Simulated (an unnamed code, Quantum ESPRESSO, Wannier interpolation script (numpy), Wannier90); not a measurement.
# Ni: Hall conductivities by two programs, part 2 of 2

Aim: run one cell of Ni through two programs and see how far the Hall conductivities agree.

unnamed code, and Quantum ESPRESSO with Wannier90; PBE, plane waves, spinors with spin–orbit coupling; Wannier interpolation.

So far. Step 4 (Sums over the zone): On the meshes from coarse to fine the spin Hall component z:xy at 100 K reads 1386, 1533 and 1360 (hbar/e) S/cm. The last step changes it by about 13 %, so the sum is not converged. Step 5 (SCF on spinors, Quantum ESPRESSO): The run ends ferromagnetic, in the typed pattern.

## Step 7: Overlaps, projections and spin matrices

Level of this step: PBE plane-wave DFT on spinors with spin-orbit coupling, PseudoDojo norm-conserving fully relativistic potentials; Wannier functions (Quantum ESPRESSO).

Overlaps between neighbouring points give spreads and the position operator; the spin matrices serve the spin current.

File pw2wan.in:

```
&inputpp
  outdir = './tmp', prefix = 'w', seedname = 'w'
  write_mmn = .true., write_amn = .true., write_spn = .true., spn_formatted = .true., write_uHu = .true.
/
```

Command:

```console
OMP_NUM_THREADS=1 mpirun -n 2 pw2wannier90.x -in pw2wan.in > pw2wannier90.out
```

What it wrote:

```text
[excerpt: banner, timings and solver notes left out]
[banner, memory and clock lines left out]
     Reading nscf_save data
     ./tmp/w.save/
     IMPORTANT: XC functional enforced from input :
     Exchange-correlation= PBE
                           (   1   4   3   4   0   0   0)
     Any further DFT definition will be discarded
     Please, verify this is what you really want
     Reading collected, re-writing distributed wavefunctions
      Spin CASE ( non-collinear )
  Wannier mode is: standalone
  -----------------
  *** Reading nnkp
  -----------------
[...]
0.000000    0.000000    0.000000  0  1  1    1.000000
    0.000000    0.000000    0.000000  1  1  1    1.000000
[... cut ...]
  MMN calculated
  ------------------
  *** Compute  Spin
  ------------------
  Number of local k points =      343
     341     342     343
  SPIN calculated
  ----------------
  *** Compute Orb
  ----------------
  *** Compute  uHu
  Number of local k points =      343
     341     342     343
  uHu calculated
  *** SHC terms are not computed
  ----------------
  *** Write bands
  ----------------
  *** Plot info is not printed
  *** Parity info is not printed
  ------------
  *** Stop pp
  ------------
     Internal routines:
     Internal routines:
```

## Step 8: Wannier90

The subspace is chosen for smoothness across the zone with the frozen states kept; with no localisation steps the functions are the projections of the trial orbitals on that subspace.

File w.win:

```
num_wann = 18
num_bands = 38
exclude_bands = 1-8
dis_win_max = 60.22
dis_froz_max = 21.46
dis_num_iter = 100
dis_conv_tol = 1e-7
dis_mix_ratio = 0.8
num_iter = 0
conv_tol = 1e-6
conv_window = 4
num_print_cycles = 50
guiding_centres = true
spinors = true
spn_formatted = true
write_u_matrices = true
begin projections
f=0.000000,0.000000,0.000000:s;p;d
end projections
begin unit_cell_cart
ang
 0.00000000 1.76193500 1.76193500
 1.76193500 0.00000000 1.76193500
 1.76193500 1.76193500 0.00000000
end unit_cell_cart
begin atoms_frac
Ni 0.00000000 0.00000000 0.00000000
end atoms_frac
mp_grid = 7 7 7
begin kpoints
 0.0000000000 0.0000000000 0.0000000000
 0.0000000000 0.0000000000 0.1428571429
 0.0000000000 0.0000000000 0.2857142857
 ... (the rest of the uniform mesh)
end kpoints
```

Command:

```console
OMP_NUM_THREADS=1 mpirun -n 2 wannier90.x w > wannier90.out
```

What it wrote:

```text
[excerpt: banners, tables of k-points and intermediate centres left out]
                                    SYSTEM
                                    ------
                              Lattice Vectors (Ang)
                    a_1     0.000000   1.761935   1.761935
                    a_2     1.761935   0.000000   1.761935
                    a_3     1.761935   1.761935   0.000000
                   Unit Cell Volume:      10.93955  (Ang^3)
                        Reciprocal-Space Vectors (Ang^-1)
                    b_1    -1.783035   1.783035   1.783035
[...]
 All done: wannier90 exiting
```

Read from the output:

| Item | Value |
| --- | --- |
| gauge-invariant spread | 10.49 Å² |
| diagonal spread | 3.86e-5 Å² |
| off-diagonal spread | 9.593 Å² |
| total spread | 20.08 Å² |

Interpolated by postw90 (geninterp) along a path through the zone, the model misses the run's bands near the Fermi energy by 26 meV r.m.s. (171 meV at most).

## Step 9: Berry-phase sums

The same sums are made on Wannier90's model.

A script takes Wannier90's subspace and gauge as they are, with no iterations of its own, and reads the exact spin matrices. Pairs of states closer than 0.02 eV are damped in the spin and orbital sums (the key broadening serves the optics alone). Meshes are rounded to multiples of the Wannier mesh, and the results are averaged over the point group, which imposes its zeros and equalities. Vectors are given as (σ_yz, σ_zx, σ_xy). The axis is that of the majority spin, which the programs print as a positive magnetization (up less down electrons); the magnetic moment of electrons points against their spin, so papers that count along it give the other sign.

File berry.in:

```
seed = w
model = wannier90
reduce_mesh = true
fermi_energy = 18.46237
temperature = 100
threads = 2
electrons = 10
moments = 0.000 0.000 0.669
meshes = 35 35 35  70 70 70  105 105 105
outer_window = 9.17 60.22
frozen_window = 9.17 21.46
broadening = 0.1
plane = -0.5 -0.5 -0.0  1 0 0  0 1 0
plane_points = 61
node_window = 0.2
node_mesh = 14
```

Command:

```console
python berry.py berry.in
```

What it wrote:

```text
Wannier interpolation of Berry-phase quantities

 bands 38, functions 18, k-points 343 (7 7 7), neighbours 8
 states in the outer window: 22 to 36; frozen: 10 to 12
 subspace: Omega_I = 10.4897 A^2 [...]; least singular value of the projections 2.45e-01; [...]; share on the trial orbitals 0.9729
 total spread 20.0823 A^2
   n      centre (A)                     spread (A^2)
   1    0.0000    0.0000    0.0000     1.8454
   2    0.0000    0.0000    0.0000     1.8378
   3    0.0000    0.0000    0.0000     1.9001
   4    0.0000    0.0000    0.0000     1.9073
   5    0.0000    0.0000    0.0000     1.9001
   6    0.0000    0.0000    0.0000     1.9073
[...]
sums are averaged over 16 operations of the point group (8 with time reversal)
 Fermi level of the model for 10 electrons at 100 K: 18.4660 eV (+4 meV from the typed one)
 model ready after 7 s

 anomalous Hall conductivity at the Fermi level (S/cm)
   mesh            T = 0: yz          zx          xy    |  T: yz          zx          xy       seconds   points summed
   35   35   35          0.0         0.0      2297.7  |         0.0         0.0      2247.5      11.7     42875
   70   70   70          0.0         0.0      3504.3  |         0.0         0.0      3118.7       8.6     34986
  105  105  105          0.0         0.0      2331.5  |         0.0         0.0      2276.9      23.2     98784
 mesh 35 35 35: spin Hall z:xy x:yz y:zx    1333.4    2277.8    2134.6; orbital    1013.2    1112.6    1156.0; Nernst   0.000   0.000   1.113
 mesh 70 70 70: spin Hall z:xy x:yz y:zx    1614.5    2233.5    2034.1; orbital    1087.7    1119.9    1037.7; Nernst   0.000   0.000   2.417
 mesh 105 105 105: spin Hall z:xy x:yz y:zx    1316.3    2245.9    2067.4; orbital    1044.7    1122.5    1217.2; Nernst   0.000   0.000   2.556
 largest part removed by the averaging on the shifted mesh 35 35 35 (noise of model and mesh): ahc 288, shc 129, ohc 129

 at the Fermi level, T = 100 K: states below 9.999, density of states 1.734 /eV a cell
 anomalous Nernst conductivity yz zx xy (A/(m K)):     0.000     0.000     2.556
 plasma energies xx yy zz (eV):    6.555    6.555    6.539
 spin moment of the model (muB):    0.000    0.000    0.637
 orbital moment about the atoms (muB):   0.0000   0.0000   0.0555
 spin Hall conductivity ((hbar/e) S/cm); rows current, columns field
   x         0.0        0.0        0.0
             0.0        0.0     2245.9
             0.0    -2067.4        0.0
   y         0.0        0.0    -2245.9
             0.0        0.0        0.0
          2067.4        0.0        0.0
   z         0.0     1316.3        0.0
         -1316.3        0.0        0.0
             0.0        0.0        0.0
 orbital (atom-centred) Hall conductivity ((hbar/e) S/cm); rows current, columns field
   x         0.0        0.0        0.0
             0.0        0.0     1122.5
             0.0    -1217.2        0.0
   y         0.0        0.0    -1122.5
             0.0        0.0        0.0
          1217.2        0.0        0.0
   z         0.0     1044.7        0.0
         -1044.7        0.0        0.0
             0.0        0.0        0.0
[...]
curvature map on 61 x 61 points: largest |Omega| x y z (A^2)      484.1      484.1     1980.3

 touching points of neighbouring bands within 0.2 eV: 25 found (7 s; the search isn't exhaustive)
    k (fractional)              lower band  E-EF (eV)  Chern number
   0.0989   0.0989  -0.2736       11       0.021 line or unresolved
   0.4669   0.4677  -0.0653        8       0.048 line or unresolved
  -0.0989  -0.0989   0.2736       11       0.021 line or unresolved
   0.4651   0.4697  -0.0652        8       0.048 line or unresolved
  -0.3555  -0.3555   0.0000       11      -0.092       -1
   0.3725   0.3725   0.2736       11       0.021 line or unresolved
  -0.3725  -0.3725  -0.2736       11       0.021 line or unresolved
   0.3555   0.3555   0.0000       11      -0.092       +1
  -0.3725  -0.0989   0.0000       11       0.021 line or unresolved
  -0.0989  -0.3725   0.0000       11       0.021 line or unresolved
   0.3792   0.3792   0.0000       10       0.041       +2
   0.0989   0.3725   0.0000       11       0.021 line or unresolved
   0.3725   0.0989   0.0000       11       0.021 line or unresolved
   0.4524  -0.0476  -0.5000        8       0.030       -1
  -0.0476   0.4524  -0.5000        8       0.030       -1
   0.4668  -0.4678  -0.0010        8       0.048 line or unresolved
  -0.4678   0.4668  -0.0010        8       0.048 line or unresolved
  -0.4524   0.0476   0.5000        8       0.030       +1
   0.0476  -0.4524   0.5000        8       0.030       +1
  -0.3694  -0.3694   0.0000       10      -0.072       +2
  -0.0515   0.3565   0.3051        9      -0.176 line or unresolved
   0.3565  -0.0515   0.3051        9      -0.176 line or unresolved
  -0.4831  -0.4577   0.0592        8       0.049 line or unresolved
  -0.3752  -0.0043  -0.3794        8      -0.128 line or unresolved
  -0.0043  -0.3752  -0.3794        8      -0.128 line or unresolved

 done after 60 s
```

Wall time 60 s (2 threads); peak memory 0.39 GiB; 1.8 min of CPU time.

The model follows the run's bands within 1.5 eV of the Fermi energy to 26 meV r.m.s. and 171 meV at worst, inside the 50 and 400 meV that were set as limits.

On the meshes from coarse to fine the Hall conductivity along the spin axis at 100 K reads 2247, 3119 and 2277 S/cm. The last step changes it by about 37 %, so the sum is not converged.

On the meshes from coarse to fine the spin Hall component z:xy at 100 K reads 1333, 1614 and 1316 (hbar/e) S/cm. The last step changes it by about 23 %, so the sum is not converged.

## Step 10: The two chains compared

Potentials: norm-conserving in the unnamed code, norm-conserving in Quantum ESPRESSO (the same PseudoDojo files). Cutoffs 1070 and 898 eV, self-consistent meshes 10×10×10 and 13×13×13, smearing 0.05 and 0.05 eV.

```
                                              quantity  unnamed  Quantum ESPRESSO
          Hall conductivity along the spin axis (S/cm)     2348              2277
                spin Hall conductivity ((hbar/e) S/cm)     1360              1316
miss along the path near the Fermi energy, r.m.s. (eV)  0.01249            0.0258
```

The runs together. The anomalous Hall conductivity by shift of the Fermi energy, zero at the neutral filling:

| shift of the Fermi energy (eV) | unnamed code (S/cm) | Quantum ESPRESSO (S/cm) |
| --- | --- | --- |
| -1.50 | -1350 | -1454 |
| -1.35 | -458 | -735 |
| -1.20 | -876 | -516 |
| -1.05 | -1492 | -1105 |
| -0.95 | -2075 | -1273 |
| -0.80 | -2764 | -2708 |
| -0.65 | -1380 | -2848 |
| -0.50 | -433 | -734 |
| -0.35 | -87.9 | -179 |
| -0.20 | 398 | 425 |
| -0.05 | 2441 | 2255 |
| 0.00 | 2348 | 2277 |
| 0.05 | 1916 | 1820 |
| 0.20 | 1330 | 1174 |
| 0.35 | 637 | 570 |
| 0.50 | 276 | 254 |
| 0.65 | 187 | 172 |
| 0.80 | 138 | 126 |
| 0.95 | 106 | 96 |
| 1.05 | 90.3 | 81.8 |
| 1.20 | 72.8 | 66 |
| 1.35 | 59.9 | 54.2 |
| 1.50 | 50.1 | 44.5 |

## Step 11: Outcome

| Property | Result |
| --- | --- |
| Hall conductivity along the spin axis, the unnamed code | 2348 S/cm |
| Hall conductivity along the spin axis, Quantum ESPRESSO | 2277 S/cm |
| spin Hall conductivity, the unnamed code | 1360 (hbar/e) S/cm |
| spin Hall conductivity, Quantum ESPRESSO | 1316 (hbar/e) S/cm |

The Hall conductivities, 2348 and 2277, differ by 3.0 % of the larger, which lies inside the last mesh step of the sums (842), so no difference between the programs is shown. The spin Hall conductivities, 1360 and 1316, differ by 3.2 % of the larger, which lies inside the last mesh step of the sums (298), so no difference between the programs is shown. In doubt for the unnamed code: the Hall value (not converged in the mesh) and the spin Hall value (not converged in the mesh). A shift of the Fermi energy by ±0.1 eV moves the largest component of the unnamed-code model between 1345 and 2441 S/cm, so doping, disorder or another functional can change it much. In doubt for Quantum ESPRESSO: the Hall value (not converged in the mesh) and the spin Hall value (not converged in the mesh). Over the scan the two curves (xy) lie furthest apart at a shift of -0.60 eV (-736 against -2276), which is 43 % of the larger curve's peak. Both models are summed by one script on like meshes, so this tests the states and the Wannier functions, not the sum. The spin operators differ too: projected for the unnamed code, exact for Quantum ESPRESSO. postw90, at 0 K, on coarse meshes and at the typed Fermi energy, gives a Hall vector of (-2, -2, 704) S/cm on 21×21×21 and a spin Hall component z:xy of 541 on 21×21×21; sums at 0 K on such meshes scatter widely, and this one lies far from the dense value. The self-consistent runs give net moments of 0.72 and 0.63 μB a cell. In the results only the spin Hall component with the spin along the moments is given; where spin–orbit splittings are small, it also hangs on the damping of close pairs (0.02 eV here). Only the intrinsic part is computed; wherever there are carriers, scattering adds side-jump and skew parts of either sign. The typed magnetic state was kept.

Computed beside measured (counted along the magnetisation):

| run | computed (S/cm) | measured | ratio |
| --- | --- | --- | --- |
| unnamed code | -2348 | -646 | 3.63 |
| Quantum ESPRESSO | -2277 | -646 | 3.52 |

Verdict: The last run gives 3.52 of the measured value, a clear miss. The cited paper computes -2203 S/cm itself, close to the value here, so the miss is not peculiar to this run. The direction of the moments in the measurement isn't matched here. Measured values hold side-jump and skew-scattering parts, disorder and temperature, and differ between samples; the intrinsic part is sensitive to where the functional puts states near the Fermi energy.

[Logs and program files are shortened in this print: banners, set-up blocks, solver, clock and traceback lines can be left out without a mark of their own.]

[Logs are printed without paths, hosts, clocks, repeated set-up lines and the standing remarks that a program may print on its own settings, such as how far it seeks lower states.]

[Hosts, paths, dates, database ids (printed as entryN), source tags and the programs' standing remarks are cut or masked in the printed files.]

[Where a cell is said to come from a database of computed structures, the database is the Materials Project.]

[Lattice constants of own cells that a recipe calls measured were typed without a cited source.]

[This study's Quantum ESPRESSO runs used version 7.5.]
